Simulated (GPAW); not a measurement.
**KFeF3: what the settings do to the optical spectrum**

How far do the settings move the optical read-outs of KFeF3?

Method: DFT, revPBE, plane-wave PAW (GPAW data sets), scalar-relativistic, RPA, optical limit, in GPAW 26.7.0.

### Step 1. Set-up

It takes space group Pm-3m (No. 221, cubic). The conventional cell has a = 4.120 Å, b = 4.120 Å, c = 4.120 Å, α = 90.00°, β = 90.00°, γ = 90.00°. Fe has 6 F at 2.06 Å nearest. Nearest to K lie 12 F at 2.91 Å. Nearest to F lie 2 Fe at 2.06 Å and 4 K at 2.91 Å. Farther neighbours and most contacts between anions are not listed.

### Step 2. Ground state

The self-consistent density comes first; it also tells whether there is a gap, which decides the occupations and the need for a Drude term.

This step: DFT, revPBE, plane-wave PAW (GPAW data sets), scalar-relativistic, ground state (GPAW 26.7.0).

gs.py

```python
from ase import Atoms
from ase.dft.bandgap import bandgap
from gpaw import GPAW, PW, FermiDirac

atoms = Atoms(['Fe', 'K', 'F', 'F', 'F'],
              cell=[[4.11980000, 0.00000000, 0.00000000],
                    [0.00000000, 4.11980000, 0.00000000],
                    [0.00000000, 0.00000000, 4.11980000]],
              scaled_positions=[[0.00000000, 0.00000000, 0.00000000],
                                [0.50000000, 0.50000000, 0.50000000],
                                [0.00000000, 0.00000000, 0.50000000],
                                [0.00000000, 0.50000000, 0.00000000],
                                [0.50000000, 0.00000000, 0.00000000]],
              pbc=[True, True, True])
atoms.set_initial_magnetic_moments([3.0, 0.0, 0.0, 0.0, 0.0])
atoms.calc = GPAW(mode=PW(400), xc='revPBE', kpts={'size': (6, 6, 6), 'gamma': True},
                  occupations=FermiDirac(0.05), maxiter=150, txt='gs.txt')
print('energy (eV)', atoms.get_potential_energy())
print('Fermi level (eV)', atoms.calc.get_fermi_level())
print('valence electrons', atoms.calc.get_number_of_electrons())
print('gap (eV)', bandgap(atoms.calc, output=None)[0])
print('direct gap (eV)', bandgap(atoms.calc, direct=True, output=None)[0])
print('moments', atoms.get_magnetic_moments().round(3).tolist())
atoms.calc.write('gs.gpw')
```

Command:

```sh
$ OMP_NUM_THREADS=1 python gs.py
```

Numbers of over 12 decimals in the logs are rounded to 6 here.

What it wrote:

```text
__  _  _
 | _ |_)|_||  |
 |__||  | ||/\| - 26.7.0

Versions:
  Python: 3.12.14
  ASE:    3.29.0
  Numpy:  2.5.5
  Scipy:  1.18.1
  Libxc:  7.0.0

Input parameters:
  mode=PW(ecut=400.0),
  kpts=MonkhorstPack(size=(6, 6, 6), gamma=True),
  maxiter=150,
  occupations=Occupations(name='fermi-dirac', width=0.05, fixmagmom=False),
  xc=XC(name='revPBE')

Diagonalizing LCAO Hamiltonian
Converting LCAO to pw mode
[...]
|         13 |        -0.069 |     1.000 |         0.078 |     1.000 |
[...]
|         24 |        13.014 |     0.000 |        14.020 |     0.000 |
|         25 |        16.270 |     0.000 |        16.656 |     0.000 |

No gap
No difference between direct/indirect transitions

--- standard output ---
energy (eV) -22.271978
Fermi level (eV) 5.699432
valence electrons 38.0
gap (eV) 0.0
direct gap (eV) 0.0
moments [3.569, -0.0, 0.075, 0.075, 0.075]
[key lines of the parts left out:]
Converged in 10 steps
Free energy:     -22.289315
dipole moment: (-34.589927, -34.589927, -34.589927)  # |e|*Ang
```

It took 20 s on 1 thread of Arm Neoverse V2, shared host; peak memory 0.17 GiB.

This step gave:

| Quantity | Value |
| --- | --- |
| energy | -22.27 eV |
| Fermi energy | 5.699 eV |
| electrons | 38 |
| site moments | 3.569, 0, 0.075, 0.075, 0.075 μB |

There are states at the Fermi level within the smearing, so the occupations stay smeared and the carriers get a Drude term.

### Step 3. Bands for the response

The response needs many more empty bands than the density does.

This step: DFT, revPBE, plane-wave PAW (GPAW data sets), scalar-relativistic, bands at fixed density (GPAW 26.7.0).

nscf.py

```python
from ase.dft.bandgap import bandgap
from gpaw import GPAW, FermiDirac

calc = GPAW('gs.gpw').fixed_density(kpts={'size': (8, 8, 8), 'gamma': True}, nbands=49, convergence={'bands': 43},
                                    occupations=FermiDirac(0.05), txt='nscf.txt')
print('gap (eV)', bandgap(calc, output=None)[0])
print('direct gap (eV)', bandgap(calc, direct=True, output=None)[0])
calc.write('full.gpw', mode='all')
```

Command:

```sh
$ OMP_NUM_THREADS=1 python nscf.py
```

What it wrote:

```text
Diagonalizing LCAO Hamiltonian
Converting LCAO to pw mode
convergence criteria:
- Maximum integral of absolute [eigenst]ate change: 4e-08 eV^2 / valence electron
maximum number of iterations: 150

SCF iterations
|iter     |      energy | eigst |  dens |  magmom |
|iter:   1||             | +3.03 |       |  +4.0000|
|iter:   2||             | +1.85 |       |  +4.0000|
|iter:   3||             | +0.81 |       |  +4.0000|
[...]
|iter:  16||             | -6.96 |       |  +4.0000|
|iter:  17||             | -7.31 |       |  +4.0000|
|iter:  18||             | -7.49c|       |  +4.0000|
SCF steps: 18
  __  _  _
 | _ |_)|_||  |
 |__||  | ||/\| - 26.7.0

Versions:
  Python: 3.12.14
  ASE:    3.29.0
  Numpy:  2.5.5
  Scipy:  1.18.1
  Libxc:  7.0.0

Input parameters:
  mode=PW(ecut=400.0),
  convergence={'bands': 43},
  gpts=array([20, 20, 20]),
  kpts=MonkhorstPack(size=(8, 8, 8), gamma=True),
  maxiter=150,
  nbands=49,
  occupations=Occupations(name='fermi-dirac', width=0.05, fixmagmom=False),
  parallel={},
  xc=XC(name='revPBE')

--- standard output ---
gap (eV) 0.0
direct gap (eV) 0.0
```

The job ended after 97 s (1 thread; peak memory 0.24 GiB).

### Step 4. Dielectric function, RPA

Local fields let the induced charge screen the field inside the cell, which as a rule lowers ε, most along directions where the density is uneven.

This step: DFT, revPBE, plane-wave PAW (GPAW data sets), scalar-relativistic, RPA, optical limit (GPAW 26.7.0).

df.py

```python
from gpaw.response.df import DielectricFunction

df = DielectricFunction('full.gpw', frequencies={'type': 'nonlinear', 'domega0': 0.03, 'omega2': 8},
                        ecut=80,
                        eta=0.1,
                        nbands=43,
                        rate=0.05,
                        txt='df.txt')
for direction in ['x']:
    df.get_dielectric_function(xc='RPA', direction=direction, filename=f'df_{direction}.csv')
```

Command:

```sh
$ OMP_NUM_THREADS=1 python df.py
```

What it wrote:

```text
Using integrator: PointIntegrator
NonLinearFrequencyDescriptor(from 0.000 to 54.791 eV, 477 points)
Nonperiodic BCs:  [False False False]
Using integrator: PointIntegrator
NonLinearFrequencyDescriptor(from 0.000 to 54.791 eV, 477 points)
Nonperiodic BCs:  [False False False]
Using integrator: PointIntegrator

Calculating chi0 body with:
    Ground state adapter containing:
    Number of spins: 2
    Number of kpoints: 512
    Number of irreducible kpoints: 35
    Number of completely occupied states: 16
    Number of partially occupied states: 21

[...]
Integral kind: spectral function wings

Calculating drude chi0 with:
    Number of frequency points:477
    Plasma frequency decay rate: 0.05 eV

    Ground state adapter containing:
    Number of spins: 2
    Number of kpoints: 512
    Number of irreducible kpoints: 35
    Number of completely occupied states: 16
    Number of partially occupied states: 21

Symmetries of q_c:
    Direct symmetries (Uq -> q): 48
    Indirect symmetries (TUq -> q): 0
In total 48 allowed symmetries.

35 groups of equivalent kpoints. 93.1640625% reduction.

Integral kind: intraband
Plasma frequency:
[[1.51+0.j 0.  +0.j 0.  +0.j]
 [0.  +0.j 1.51+0.j 0.  +0.j]
 [0.  +0.j 0.  +0.j 1.51+0.j]]
```

Wall time 18 s (1 thread); peak memory 0.59 GiB.

This step gave:

```
centre of weight of the strongest loss peak in the window : 1.157 eV
```

The Im ε, E ∥ x has structure finer than the step of the table below, so its rows give means over 0.5 eV, whole bins alone (the curve runs from 0.305 to 19.9 eV). Peaks (eV: height): 5.71: 1.27, 8.33: 1.90, 11.33: 1.77, 13.08: 1.30, 15.25: 1.37.

Sum at mesh points, not converged in k. The Im ε, E ∥ x by photon energy; means over each step:

| photon energy (eV) | Im ε, E ∥ x |
| --- | --- |
| 1.0 | 0.422 |
| 1.5 | 0.127 |
| 2.0 | 0.0608 |
| 2.5 | 0.0341 |
| 3.0 | 0.0274 |
| 3.5 | 0.0259 |
| 4.0 | 0.0317 |
| 4.5 | 0.0809 |
| 5.0 | 0.263 |
| 5.5 | 0.665 |
| 6.0 | 0.918 |
| 6.5 | 0.750 |
| 7.0 | 0.879 |
| 7.5 | 0.921 |
| 8.0 | 1.07 |
| 8.5 | 1.49 |
| 9.0 | 1.07 |
| 9.5 | 0.831 |
| 10.0 | 0.970 |
| 10.5 | 1.22 |
| 11.0 | 1.48 |
| 11.5 | 1.66 |
| 12.0 | 1.14 |
| 12.5 | 0.988 |
| 13.0 | 1.18 |
| 13.5 | 0.999 |
| 14.0 | 0.937 |
| 14.5 | 1.10 |
| 15.0 | 1.31 |
| 15.5 | 1.30 |
| 16.0 | 0.877 |
| 16.5 | 0.733 |
| 17.0 | 0.801 |
| 17.5 | 0.839 |
| 18.0 | 0.821 |
| 18.5 | 0.843 |
| 19.0 | 0.945 |
| 19.5 | 0.981 |

### Step 5. Local-field cutoff, 130 eV

The size of the dielectric matrix is changed.

Edit df.py of step 4 so:

```diff
@@ -3,3 +3,3 @@
 df = DielectricFunction('full.gpw', frequencies={'type': 'nonlinear', 'domega0': 0.03, 'omega2': 8},
-                        ecut=80,
+                        ecut=130,
                         eta=0.1,
```

Command:

```sh
$ OMP_NUM_THREADS=1 python df.py
```

What it wrote:

```text
Using integrator: PointIntegrator
NonLinearFrequencyDescriptor(from 0.000 to 54.791 eV, 477 points)
Nonperiodic BCs:  [False False False]
Using integrator: PointIntegrator
NonLinearFrequencyDescriptor(from 0.000 to 54.791 eV, 477 points)
Nonperiodic BCs:  [False False False]
Using integrator: PointIntegrator

Calculating chi0 body with:
    Ground state adapter containing:
    Number of spins: 2
    Number of kpoints: 512
    Number of irreducible kpoints: 35
    Number of completely occupied states: 16
    Number of partially occupied states: 21

[...]
Integral kind: spectral function wings

Calculating drude chi0 with:
    Number of frequency points:477
    Plasma frequency decay rate: 0.05 eV

    Ground state adapter containing:
    Number of spins: 2
    Number of kpoints: 512
    Number of irreducible kpoints: 35
    Number of completely occupied states: 16
    Number of partially occupied states: 21

Symmetries of q_c:
    Direct symmetries (Uq -> q): 48
    Indirect symmetries (TUq -> q): 0
In total 48 allowed symmetries.

35 groups of equivalent kpoints. 93.1640625% reduction.

Integral kind: intraband
Plasma frequency:
[[1.51+0.j 0.  +0.j 0.  +0.j]
 [0.  +0.j 1.51+0.j 0.  +0.j]
 [0.  +0.j 0.  +0.j 1.51+0.j]]
```

Run time: 34 s. Hardware: 1 thread; peak memory 1.6 GiB.

Read-outs, printed or worked out from the files:

```
centre of weight of the strongest loss peak in the window : 1.159 eV
```

The Im ε has structure finer than the step of the table below, so its rows give means over 1 eV, whole bins alone (the curve runs from 0.305 to 19.9 eV). Peaks (eV: height): base run 5.7: 1.27, 8.3: 1.90, 11.3: 1.77, 13.1: 1.30, 15.2: 1.37; local-field cutoff, 130 eV 5.7: 1.27, 8.3: 1.81, 11.3: 1.79, 13.1: 1.33, 15.2: 1.38.

The runs together. Im ε against photon energy; means over each step:

| photon energy (eV) | base run | local-field cutoff, 130 eV |
| --- | --- | --- |
| 1 | 0.637 | 0.637 |
| 2 | 0.0644 | 0.0642 |
| 3 | 0.0276 | 0.0274 |
| 4 | 0.0359 | 0.0354 |
| 5 | 0.249 | 0.246 |
| 6 | 0.871 | 0.863 |
| 7 | 0.875 | 0.854 |
| 8 | 1.20 | 1.14 |
| 9 | 1.07 | 1.06 |
| 10 | 0.978 | 0.956 |
| 11 | 1.49 | 1.49 |
| 12 | 1.23 | 1.28 |
| 13 | 1.08 | 1.11 |
| 14 | 0.957 | 0.942 |
| 15 | 1.29 | 1.29 |
| 16 | 0.929 | 0.940 |
| 17 | 0.802 | 0.811 |
| 18 | 0.830 | 0.833 |
| 19 | 0.929 | 0.928 |

The centre of weight of the strongest loss peak stays at 1.16 eV, at about the same cost with the bands' step included (this step alone took 34 s, against 18 s).

### Step 6. Another setting tried

In this try the input is made faulty on purpose, to show what that does.

Edit df.py of step 5 so:

```diff
@@ -3,4 +3,4 @@
 df = DielectricFunction('full.gpw', frequencies={'type': 'nonlinear', 'domega0': 0.03, 'omega2': 8},
-                        ecut=130,
-                        eta=0.1,
+                        ecut=80,
+                        eta=0.005,
                         nbands=43,
```

Command:

```sh
$ OMP_NUM_THREADS=1 python df.py
```

What it wrote:

```text
Using integrator: PointIntegrator
NonLinearFrequencyDescriptor(from 0.000 to 54.791 eV, 477 points)
Nonperiodic BCs:  [False False False]
Using integrator: PointIntegrator
NonLinearFrequencyDescriptor(from 0.000 to 54.791 eV, 477 points)
Nonperiodic BCs:  [False False False]
Using integrator: PointIntegrator

Calculating chi0 body with:
    Ground state adapter containing:
    Number of spins: 2
    Number of kpoints: 512
    Number of irreducible kpoints: 35
    Number of completely occupied states: 16
    Number of partially occupied states: 21

    Linear response parametrization:
    q_c: [0.0, 0.0, 0.0]
    Number of frequency points: 477
    Planewave cutoff: 80.0
    Number of bands: 43
    Number of planewaves: 123
    Broadening (eta): 0.005

Integrating chi0 body.

Symmetries of q_c:
    Direct symmetries (Uq -> q): 48
    Indirect symmetries (TUq -> q): 0
In total 48 allowed symmetries.

35 groups of equivalent kpoints. 93.1640625% reduction.

Integral kind: spectral function

Calculating chi0 optical extensions with:
    Ground state adapter containing:
    Number of spins: 2
    Number of kpoints: 512
    Number of irreducible kpoints: 35
    Number of completely occupied states: 16
    Number of partially occupied states: 21

    Linear response parametrization:
    Number of frequency points: 477
    Planewave cutoff: 80.0
    Number of bands: 43
    Number of planewaves: 123
    Broadening (eta): 0.005
Integrating chi0 head and wings.

Symmetries of q_c:
    Direct symmetries (Uq -> q): 48
    Indirect symmetries (TUq -> q): 0
In total 48 allowed symmetries.

35 groups of equivalent kpoints. 93.1640625% reduction.

Integral kind: spectral function wings

Calculating drude chi0 with:
    Number of frequency points:477
    Plasma frequency decay rate: 0.05 eV

    Ground state adapter containing:
    Number of spins: 2
    Number of kpoints: 512
    Number of irreducible kpoints: 35
    Number of completely occupied states: 16
    Number of partially occupied states: 21

Symmetries of q_c:
    Direct symmetries (Uq -> q): 48
    Indirect symmetries (TUq -> q): 0
In total 48 allowed symmetries.

35 groups of equivalent kpoints. 93.1640625% reduction.

Integral kind: intraband
Plasma frequency:
[[1.51+0.j 0.  +0.j 0.  +0.j]
 [0.  +0.j 1.51+0.j 0.  +0.j]
 [0.  +0.j 0.  +0.j 1.51+0.j]]
```

Wall time 18 s (1 thread); peak memory 0.59 GiB.

The run finished. A setting was moved off its sound value on purpose, so it serves as a test and not as the result.

The fault put into the input: a broadening far under the mesh's level spacing.

The base run's input doesn't have this fault.

The centre of weight of the strongest loss peak stays at 1.16 eV, at about the same cost with the bands' step included (this step alone took 18 s, against 18 s). The lines are 0.005 eV wide here and 0.1 eV there, which moves peaks by itself.

The Im ε has structure finer than the step of the table below, so its rows give means over 1 eV, whole bins alone (the curve runs from 0.305 to 19.9 eV). Peaks (eV: height): sound run 5.7: 1.27, 8.3: 1.90, 11.3: 1.77, 13.1: 1.30, 15.2: 1.37; this run 5.7: 2.46, 5.9: 1.63, 8.4: 3.11, 11.3: 2.22, 11.6: 1.99, 13.2: 1.57, 15.2: 1.59.

The runs together. Table of Im ε by photon energy; means over each step:

| photon energy (eV) | sound run | this run |
| --- | --- | --- |
| 1 | 0.637 | 0.429 |
| 2 | 0.0644 | 0.0425 |
| 3 | 0.0276 | 0.0125 |
| 4 | 0.0359 | 0.00807 |
| 5 | 0.249 | 0.182 |
| 6 | 0.871 | 0.941 |
| 7 | 0.875 | 0.893 |
| 8 | 1.20 | 1.28 |
| 9 | 1.07 | 1.03 |
| 10 | 0.978 | 0.957 |
| 11 | 1.49 | 1.55 |
| 12 | 1.23 | 1.24 |
| 13 | 1.08 | 1.08 |
| 14 | 0.957 | 0.918 |
| 15 | 1.29 | 1.35 |
| 16 | 0.929 | 0.914 |
| 17 | 0.802 | 0.797 |
| 18 | 0.830 | 0.830 |
| 19 | 0.929 | 0.936 |

[end of part 1 of 2]

[Machine, clock and banner lines and Python warnings are left out of the logs.]

[Logs are printed without paths, hosts, clocks, repeated set-up lines and the standing remarks that a program may print on its own settings, such as how far it seeks lower states.]

[Hosts, paths, dates, database ids (printed as entryN), source tags and the programs' standing remarks are cut or masked in the printed files.]
